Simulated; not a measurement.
The crystal is GeSb2Te4 (R3m).

Symmetry: R3m, No. 160, trigonal system. Conventional cell: a = 4.309 Å, b = 4.309 Å, c = 41.691 Å, α = 90.00°, β = 90.00°, γ = 120.00°. Ge has 6 Te at 2.86 to 3.32 Å nearest. Nearest to Sb lie 6 Te at 3.02 to 3.21 Å. Nearest to Sb lie 6 Te at 3.03 to 3.16 Å. Nearest to Te lie 3 Ge at 2.86 Å. Nearest to Te lie 3 Sb at 3.02 Å. Nearest to Te lie 6 Sb at 3.16 to 3.21 Å. Farther neighbours and most contacts between anions are not listed.

```
Ge Sb Te
1.0
     2.15473    1.24403   13.89708
    -2.15473    1.24403   13.89708
     0.00000   -2.48807   13.89708
Ge Sb Te
1 2 4
Direct
  0.57046 0.57046 0.57046
  0.42653 0.42653 0.42653
  0.99799 0.99799 0.99799
  0.86977 0.86977 0.86977
  0.13417 0.13417 0.13417
  0.71137 0.71137 0.71137
  0.28972 0.28972 0.28972
```

The cell and positions are those that the Materials Project relaxed with its own functionals (PBE, PBE+U or r2SCAN), kept fixed. At the settings of the band run the largest force is still 0.09 eV/Å. Spin-orbit coupling is left out unless a run names it.

Gaps computed with an electronic-structure code without a self-energy: PBE 0.29 eV, PBE+SOC 0.02 eV and HSE06 0.39 eV.

Q: Estimate the G0W0@PBE gap with 4×4×4 mesh, 1027 empty bands, screening to 160 eV, PAW set soft_1 files.

About 0.35 eV: on its mesh the run moves the gap from 0.38 eV by +0.07 eV, and the mesh misses the edges by 0.10 eV. Among the scalar-relativistic levels given, HSE06 is nearest (+0.04 eV). Spin-orbit coupling is not in that value; its −0.26 eV at the PBE level would bring it to about 0.09 eV. Bands and cutoff are finite, so the gap is not at the basis limit. The miss can reach some tenths of an eV and take either sign; the mesh is an error of its own. The RPA ε∞ on this mesh reaches over 25; with a narrow direct gap a coarse mesh can overstate it, and the correction is then too small. The many-body steps are scalar-relativistic: spin-orbit coupling is not in them.

Wall times in the study that this comes from, which may hold more runs than are used here (GeSb2Te4, 7 atoms, cutoff 420 eV), all on 1 × NVIDIA H100 80GB HBM3 (shared by up to 6 runs) with 2 threads of AMD EPYC 7R13 (Zen 3), shared host:

| run | level | k-mesh | empty bands | screening cutoff | frequencies | wall time |
| --- | --- | --- | --- | --- | --- | --- |
| SCF and bands | PBE | 6×6×6 | – | – | – | 17 s |
| G0W0 | PBE | 4×4×4 | 1027 | 160 eV | contour deformation | 5.9 min |
| SCF and bands | HSE06 | 4×4×4 | – | – | – | 88 s |
| SCF and bands | PBE, spin-orbit | 6×6×6 | – | – | – | 19 s |

[Paths, hosts, dates, memory and timing lines, banners, echoed tables and standing remarks are left out of the program output.]

[Logs are printed without paths, hosts, clocks, repeated set-up lines and the standing remarks that a program may print on its own settings, such as how far it seeks lower states.]

[Runs of the session that timed out or met a known fault of the program may be left out.]

[Cells called generated may have been cut or substituted from an entry of the Crystallography Open Database or the Materials Project.]

[Hosts, paths, dates, database ids (printed as entryN), source tags and the programs' standing remarks are cut or masked in the printed files.]
